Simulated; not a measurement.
# One crystal, many levels of theory: Te2Mo (P6_3/mmc), part 2 of 3

Wanted: a ladder of band gaps for Te2Mo (P6_3/mmc), from density functionals to G0W0.

Density functionals, hybrids and G0W0, plane waves, PAW. Known limits of the many-body steps: finite bands, screening cutoff and k mesh; no spin-orbit coupling in G0W0.

So far. Step 4 (PBE+SOC on the 12×12×2 mesh): Over mesh and listed points the gap is 0.694 eV, from k = Γ to k = (0.200, 0.200, 0.000). The least direct gap found is 0.975 eV, at k = (0.333, 0.333, 0.000). On the 12×12×2 mesh alone the same run gives 0.743 eV, so that mesh misses an edge of PBE+SOC: 0.743 − 0.694 = +0.049 eV. PBE+SOC against PBE: 0.694 − 0.709 = −0.015 eV, with the same mesh, set of files (read in its fully relativistic form for the spin-orbit run) and cutoff, and both edges at the same k points.

In doubt: masses and optical values from hybrid runs of this build are listed as unsure (steps 10, 11), which bears on the screening that GW takes from such a start.

### Step 6. HSE06 on the 6×6×2 mesh

HSE06 mixes in a quarter of exact exchange at short range.

This step: DFT, HSE06, plane waves, PAW.

File input.yaml:

```yaml
crystal:
  lattice:
    - [3.5182, 0.0, 0.0]
    - [-1.7591, 3.0468505756, 0.0]
    - [0.0, 0.0, 13.9736]
  atoms:
    - { symbol: Te, position: [0.3333333333, 0.6666666667, 0.621] }
    - { symbol: Te, position: [0.6666666667, 0.3333333333, 0.121] }
    - { symbol: Te, position: [0.3333333333, 0.6666666667, 0.879] }
    - { symbol: Te, position: [0.6666666667, 0.3333333333, 0.379] }
    - { symbol: Mo, position: [0.3333333333, 0.6666666667, 0.25] }
    - { symbol: Mo, position: [0.6666666667, 0.3333333333, 0.75] }
kpoints:
  mp_grid: { grid: [6, 6, 2] }
  band_path:
    path:
      - [0.0, 0.0, 0.0]
      - [0.5, 0.0, 0.0]
      - [0.3333333333, 0.3333333333, 0.0]
      - [0.0, 0.0, 0.5]
      - [0.5, 0.0, 0.5]
      - [0.3333333333, 0.3333333333, 0.5]
      - [0.2, 0.2, 0.0]
    npoints: 1
hamiltonian:
  xc: hse06
scf:
  occupations: { method: fixed }
  n_extra_bands: 6
output:
  forces: true
  stress: true
  eigenvalues: true
  write_density: true
  write_potential: true
  elf: true
  volumetric_format: npy
```

Run with:

```console
dft run input.yaml --threads 3 --pin off --max-ram 64512MiB --backend cuda --events-out ev --progress --plain --runs-dir out --devices 1 --max-vram 24GiB  # rebuilt from the run's record
```

Numbers of over 12 decimals in the logs are rounded to 6 here.

Log:

```text
[...]
--- Band table (eV; the first three rows and the last of 14) ---
  k-point 0: bands = [... 42 lower, 11.0115, 11.0115, 11.7098, 12.1673, 15.6545, 15.6545, 15.7985, 15.7985, ... 2 higher]
  k-point 1: bands = [... 42 lower, 10.9905, 10.9905, 12.0515, 12.0515, 15.6949, 15.6949, 15.6949, 15.6949, ... 2 higher]
  k-point 2: bands = [... 42 lower, 10.7521, 11.0440, 11.6608, 11.7678, 14.4964, 14.7933, 14.8038, 15.0641, ... 2 higher]
  k-point 13: bands = [... 42 lower, 9.8599, 9.8599, 11.9607, 11.9607, 13.5775, 13.5775, 14.2826, 14.2826, ... 2 higher]
[key lines of the parts left out:]
Free energy (F): -37855.111721 eV
Fermi energy:    12.167312 eV
P = ⅓ Tr σ = -0.6953 GPa (-6.953 kbar)
```

Wall time 48 s (1 × NVIDIA H100 80GB HBM3 (shared by 3 runs) with 3 threads of AMD EPYC 7R13 (Zen 3), shared host); peak memory 2.9 GiB.

This step gave:

```yaml
gap: 1.108 eV
valence_top_at: Γ
conduction_bottom_at: k = (0.200, 0.200, 0.000)
least_direct_gap: 1.458 eV
exact_exchange_fraction: 0.25
```

Over mesh and listed points the gap is 1.108 eV, from k = Γ to k = (0.200, 0.200, 0.000). The least direct gap found is 1.458 eV, at k = (0.333, 0.333, 0.000). On the 6×6×2 mesh alone the same run gives 1.238 eV, so that mesh misses an edge of HSE06: 1.238 − 1.108 = +0.130 eV. HSE06 against PBE: 1.108 − 0.709 = +0.399 eV. The runs also differ in mesh (12×12×2 and 6×6×2), so how much of this comes from the functional alone is not known. The program's warnings for this run: stress exchange threshold loose; stress scf threshold loose.

### Step 7. PBE0 on the 6×6×2 mesh

PBE0 mixes in a quarter of exact exchange at all distances.

This step: DFT, PBE0, plane waves, PAW.

Edit input.yaml of step 6 so:

```diff
@@ -25,3 +25,3 @@
 hamiltonian:
-  xc: hse06
+  xc: pbe0
 scf:
```

Log:

```text
[...]
GPUs: using 1 of 1 available (devices: 1).
[...]
GPU FFT provider: cuFFT
GPU libraries: cuBLAS 13.8.1, cuFFT 12.4.0, cuSOLVER 12.3.2
Crystal: 6 atoms, lattice volume = 149.789 Å³
Basis set: ecut = 420 eV, 2909 PW (Γ), exchange–correlation on 48×48×192 points (8 copies of the dense FFT grid, shifted against one another)
[...]
--- Band table (eV; the first three rows and the last of 14) ---
  k-point 0: bands = [... 42 lower, 10.6694, 10.6694, 11.3821, 11.8394, 16.0104, 16.0104, 16.1617, 16.1617, ... 2 higher]
  k-point 1: bands = [... 42 lower, 10.6485, 10.6485, 11.7218, 11.7218, 16.0533, 16.0533, 16.0533, 16.0533, ... 2 higher]
  k-point 2: bands = [... 42 lower, 10.4116, 10.6800, 11.3236, 11.4495, 14.8454, 15.1349, 15.1608, 15.4071, ... 2 higher]
  k-point 13: bands = [... 42 lower, 9.4949, 9.4949, 11.6333, 11.6333, 13.9057, 13.9057, 14.6244, 14.6244, ... 2 higher]
[key lines of the parts left out:]
Free energy (F): -37850.914736 eV
Fermi energy:    11.839362 eV
P = ⅓ Tr σ = -0.7217 GPa (-7.217 kbar)
```

The job ended after 42 s (1 × NVIDIA H100 80GB HBM3 (shared by 3 runs) with 3 threads; peak memory 2.9 GiB).

Numbers from this step:

| Item | Value |
| --- | --- |
| gap | 1.745 eV |
| valence top at | Γ |
| conduction bottom at | k = (0.200, 0.200, 0.000) |
| least direct gap | 2.103 eV |
| exact-exchange fraction | 0.25 |

Over mesh and listed points the gap is 1.745 eV, from k = Γ to k = (0.200, 0.200, 0.000). The least direct gap found is 2.103 eV, at k = (0.333, 0.333, 0.000). On the 6×6×2 mesh alone the same run gives 1.883 eV, so that mesh misses an edge of PBE0: 1.883 − 1.745 = +0.138 eV. PBE0 against HSE06: 1.745 − 1.108 = +0.637 eV, with the same mesh, files and cutoff, and both edges at the same k points. The program's warnings for this run: stress exchange threshold loose; stress scf threshold loose.

### Step 8. DDH-PBE0 on the 6×6×2 mesh

The input asks for a share of exact exchange of one over the crystal's ε∞, which the program works out first.

This step: DFT, dielectric-dependent PBE0 (fraction 1/eps_inf of PBE), plane waves, PAW.

Edit input.yaml of step 7 so:

```diff
@@ -12,2 +12,3 @@
     - { symbol: Mo, position: [0.6666666667, 0.3333333333, 0.75] }
+  host: atoms
 kpoints:
@@ -25,3 +26,6 @@
 hamiltonian:
-  xc: pbe0
+  xc:
+    exchange: pbe
+    correlation: pbe
+    exx: { coeff: inverse_dielectric }
 scf:
@@ -33,5 +37 @@
   eigenvalues: true
-  write_density: true
-  write_potential: true
-  elf: true
-  volumetric_format: npy
```

Log:

```text
[...]
the fraction of exact exchange is that of a crystal of Te4Mo2
GPUs: using 1 of 1 available (devices: 1).
[...]
a weight of exact exchange comes from the crystal, and the text's number only plans the run
Solving k-mesh 6×6×4 for the fraction of exact exchange
[...]
--- Band table (eV; the first three rows and the last of 14) ---
  k-point 0: bands = [... 42 lower, 11.2765, 11.2765, 11.9769, 12.3287, 15.5249, 15.5249, 15.6625, 15.6625, ... 2 higher]
  k-point 1: bands = [... 42 lower, 11.2581, 11.2581, 12.2396, 12.2396, 15.5640, 15.5640, 15.5640, 15.5640, ... 2 higher]
  k-point 2: bands = [... 42 lower, 11.0545, 11.2975, 11.8665, 12.0239, 14.4102, 14.6819, 14.7103, 14.9516, ... 2 higher]
  k-point 13: bands = [... 42 lower, 10.2520, 10.2520, 12.1179, 12.1179, 13.5594, 13.5594, 14.2233, 14.2233, ... 2 higher]
[key lines of the parts left out:]
Free energy (F): -37837.496950 eV
Fermi energy:    12.328738 eV
P = ⅓ Tr σ = 2.0538 GPa (20.538 kbar)
```

It took 61 s on 1 × NVIDIA H100 80GB HBM3 (shared by 3 runs) with 3 threads; peak memory 3.1 GiB.

This step gave:

```yaml
gap: 0.9476 eV
valence_top_at: Γ
conduction_bottom_at: k = (0.200, 0.200, 0.000)
least_direct_gap: 1.286 eV
exact_exchange_fraction: 0.05901
```

Over mesh and listed points the gap is 0.948 eV, from k = Γ to k = (0.200, 0.200, 0.000). The least direct gap found is 1.286 eV, at k = (0.333, 0.333, 0.000). On the 6×6×2 mesh alone the same run gives 1.068 eV, so that mesh misses an edge of DDH-PBE0: 1.068 − 0.948 = +0.120 eV. DDH-PBE0 against PBE0: 0.948 − 1.745 = −0.797 eV, with the same mesh, files and cutoff, and both edges at the same k points. The program's warnings for this run: stress exchange threshold loose; stress scf threshold loose.

### Step 9. G0W0@PBE, 6×6×2 mesh, 962 empty bands, screening to 200 eV

G0W0 replaces the xc potential by a self-energy built once from the orbitals of the start. Levels are corrected in the window of bands that the input names, at points of the mesh.

This step: G0W0 on PBE, plane waves, PAW.

File input.yaml:

```yaml
crystal:
  lattice:
    - [3.5182, 0.0, 0.0]
    - [-1.7591, 3.0468505756, 0.0]
    - [0.0, 0.0, 13.9736]
  atoms:
    - { symbol: Te, position: [0.3333333333, 0.6666666667, 0.621] }
    - { symbol: Te, position: [0.6666666667, 0.3333333333, 0.121] }
    - { symbol: Te, position: [0.3333333333, 0.6666666667, 0.879] }
    - { symbol: Te, position: [0.6666666667, 0.3333333333, 0.379] }
    - { symbol: Mo, position: [0.3333333333, 0.6666666667, 0.25] }
    - { symbol: Mo, position: [0.6666666667, 0.3333333333, 0.75] }
kpoints:
  mp_grid: { grid: [6, 6, 2] }
hamiltonian:
  xc: pbe
scf:
  occupations: { method: fixed }
gw:
  n_empty_bands: 962
  ecut_chi: 200.0
  qp_bands: [v2, c2]
  qp_kpoints: band_edges
  screening: { model: contour_deformation }
```

Log:

```text
GPUs: using 1 of 1 available (devices: 1).
[...]
GPU FFT provider: cuFFT
GPU libraries: cuBLAS 13.8.1, cuFFT 12.4.0, cuSOLVER 12.3.2
Crystal: 6 atoms, lattice volume = 149.789 Å³
Basis set: ecut = 420 eV, 2909 PW (Γ)
Bands: 56, of which v1, the nominal top of the filled ones, is band 46 counted from 1 (45 counted from 0)
Symmetry: 24 space group operations
[...]
k-points: 14 of 72
[...]
1    48     15.4167   -12.5953    -4.2582   -16.8153  0.7259    15.3785    15.3785  root
[...]
13    45     12.2673   -18.0639     0.1234   -17.8507  0.7139    12.1775    12.1776  root
    13    46     12.2673   -18.0639     0.1234   -17.8507  0.7139    12.1775    12.1776  root
    13    47     13.4563   -15.3359    -4.1139   -19.6408  0.7041    13.6480    13.6472  root
    13    48     13.4563   -15.3359    -4.1139   -19.6408  0.7041    13.6480    13.6472  root
[key lines of the parts left out:]
SCF converged after 7 iterations
Free energy (F): -37833.393800 eV
Fermi energy:    12.476785 eV
```

It took 64 s on 1 × NVIDIA H100 80GB HBM3 (shared by 3 runs) with 3 threads; peak memory 4.2 GiB.

This step gave:

| Item | Value |
| --- | --- |
| bands summed | 1008 |
| RPA ε∞ on this mesh (eigenvalues) | 10.65, 19.52, 19.52 |
| plane waves in the screening matrix | 939 |
| G0W0 gap over the corrected points | 1.016 eV |
| k of the valence top | 0, 0, 0 |
| k of the conduction bottom | 0.1667, 0.1667, 0 |
| starting gap on the mesh | 0.8260 eV |
| Z at the valence top | 0.7211 |
| Z at the conduction bottom | 0.7348 |
| least direct G0W0 gap over the corrected points | 1.306 eV |

Over 13 of 14 irreducible mesh points the G0W0 gap is 1.016 eV, from k = Γ to k = (0.167, 0.167, 0.000). The PBE gap of this run on the mesh is 0.826 eV. The two states that bound the G0W0 gap lie that far apart at the start, so the correction of the gap is 1.016 − 0.826 = +0.190 eV.

### Step 10. G0W0@HSE06, 6×6×2 mesh, 962 empty bands, screening to 200 eV

This step: G0W0 on HSE06, plane waves, PAW.

Edit input.yaml of step 9 so:

```diff
@@ -15,3 +15,3 @@
 hamiltonian:
-  xc: pbe
+  xc: hse06
 scf:
```

Log:

```text
GPUs: using 1 of 1 available (devices: 1).
[...]
GPU FFT provider: cuFFT
GPU libraries: cuBLAS 13.8.1, cuFFT 12.4.0, cuSOLVER 12.3.2
Crystal: 6 atoms, lattice volume = 149.789 Å³
Basis set: ecut = 420 eV, 2909 PW (Γ)
Bands: 56, of which v1, the nominal top of the filled ones, is band 46 counted from 1 (45 counted from 0)
Symmetry: 24 space group operations
[...]
k-points: 14 of 72
[...]
1    47     15.6949   -12.4397    -4.1646   -16.3987  0.7559    15.4904    15.4893  root
     1    48     15.6949   -12.4397    -4.1646   -16.3987  0.7559    15.4904    15.4893  root
[...]
13    45     11.9607   -17.9476     0.1085   -17.8583  0.7433    11.9800    11.9800  root
    13    46     11.9607   -17.9476     0.1085   -17.8583  0.7433    11.9800    11.9800  root
    13    47     13.5775   -15.1061    -4.0113   -19.1197  0.7345    13.5798    13.5798  root
    13    48     13.5775   -15.1061    -4.0113   -19.1197  0.7345    13.5798    13.5798  root
[key lines of the parts left out:]
Free energy (F): -37855.111714 eV
Fermi energy:    12.167304 eV
```

Wall time 3 min (1 × NVIDIA H100 80GB HBM3 (shared by 3 runs) with 3 threads); peak memory 4.3 GiB; 4.6 min of CPU time.

Numbers from this step:

- bands summed: 1008
- RPA ε∞ on this mesh (eigenvalues): 8.235, 14.97, 14.97
- plane waves in the screening matrix: 939
- G0W0 gap over the corrected points: 1.187 eV
- k of the valence top: 0, 0, 0
- k of the conduction bottom: 0.1667, 0.1667, 0
- starting gap on the mesh: 1.238 eV
- Z at the valence top: 0.7498
- Z at the conduction bottom: 0.7620
- least direct G0W0 gap over the corrected points: 1.439 eV

Over 12 of 14 irreducible mesh points the G0W0 gap is 1.187 eV, from k = Γ to k = (0.167, 0.167, 0.000). The HSE06 gap of this run on the mesh is 1.238 eV. The two states that bound the G0W0 gap lie that far apart at the start, so the correction of the gap is 1.187 − 1.238 = −0.051 eV. G0W0@HSE06 against G0W0@PBE with 1008 bands: 1.187 − 1.016 = +0.171 eV, with the same mesh, files and cutoffs, and both edges at the same k points.

### Step 11. G0W0@PBE0, 6×6×2 mesh, 962 empty bands, screening to 200 eV

This step: G0W0 on PBE0, plane waves, PAW.

Edit input.yaml of step 10 so:

```diff
@@ -15,3 +15,3 @@
 hamiltonian:
-  xc: hse06
+  xc: pbe0
 scf:
```

Log:

```text
GPUs: using 1 of 1 available (devices: 1).
[...]
GPU FFT provider: cuFFT
GPU libraries: cuBLAS 13.8.1, cuFFT 12.4.0, cuSOLVER 12.3.2
Crystal: 6 atoms, lattice volume = 149.789 Å³
Basis set: ecut = 420 eV, 2909 PW (Γ)
Bands: 56, of which v1, the nominal top of the filled ones, is band 46 counted from 1 (45 counted from 0)
Symmetry: 24 space group operations
[...]
k-points: 14 of 72
[...]
1    47     16.0533   -12.4270    -4.0728   -16.0331  0.7797    15.5898    15.5866  root
     1    48     16.0533   -12.4270    -4.0728   -16.0331  0.7797    15.5898    15.5866  root
[...]
13    45     11.6333   -17.9533     0.0770   -18.1670  0.7657    11.9233    11.9239  root
    13    46     11.6333   -17.9533     0.0770   -18.1670  0.7657    11.9233    11.9239  root
    13    47     13.9057   -15.0711    -3.9413   -18.7536  0.7573    13.6476    13.6469  root
    13    48     13.9057   -15.0711    -3.9413   -18.7536  0.7573    13.6476    13.6469  root
[key lines of the parts left out:]
Free energy (F): -37850.914717 eV
Fermi energy:    11.839388 eV
```

Run time: 3 min. Hardware: 1 × NVIDIA H100 80GB HBM3 (shared by 3 runs) with 3 threads; peak memory 4.7 GiB; 4.3 min of CPU time.

This step gave:

* bands summed: 1008
* RPA ε∞ on this mesh (eigenvalues): 7.174, 12.42, 12.42
* plane waves in the screening matrix: 939
* G0W0 gap over the corrected points: 1.308 eV
* k of the valence top: 0, 0, 0
* k of the conduction bottom: 0.1667, 0.1667, 0
* starting gap on the mesh: 1.883 eV
* Z at the valence top: 0.7711
* Z at the conduction bottom: 0.7816
* least direct G0W0 gap over the corrected points: 1.560 eV

Over 12 of 14 irreducible mesh points the G0W0 gap is 1.308 eV, from k = Γ to k = (0.167, 0.167, 0.000). The PBE0 gap of this run on the mesh is 1.883 eV. The two states that bound the G0W0 gap lie that far apart at the start, so the correction of the gap is 1.308 − 1.883 = −0.575 eV. G0W0@PBE0 against G0W0@HSE06 with 1008 bands: 1.308 − 1.187 = +0.121 eV, with the same mesh, files and cutoffs, and both edges at the same k points. The program's warnings for this run: coarse exchange mesh.

[end of part 2 of 3]

[Paths, hosts, dates, memory and timing lines, banners, echoed tables and standing remarks are left out of the program output.]

[Logs are printed without paths, hosts, clocks, repeated set-up lines and the standing remarks that a program may print on its own settings, such as how far it seeks lower states.]

[Runs of the session that timed out or met a known fault of the program may be left out.]

[Cells called generated may have been cut or substituted from an entry of the Crystallography Open Database or the Materials Project.]

[Hosts, paths, dates, database ids (printed as entryN), source tags and the programs' standing remarks are cut or masked in the printed files.]

[Where an RPA ε∞ is given, it is that of the G0W0 mesh and is not shown converged in it. Names of k-points follow the symmetry that the program found, which can be lower than the space group named. Band edges on a path are those of the sampled points; other points can move an edge, and change direct to indirect where valleys lie close.]

[Hybrid gaps are those of their k-mesh and are not shown converged in it.]
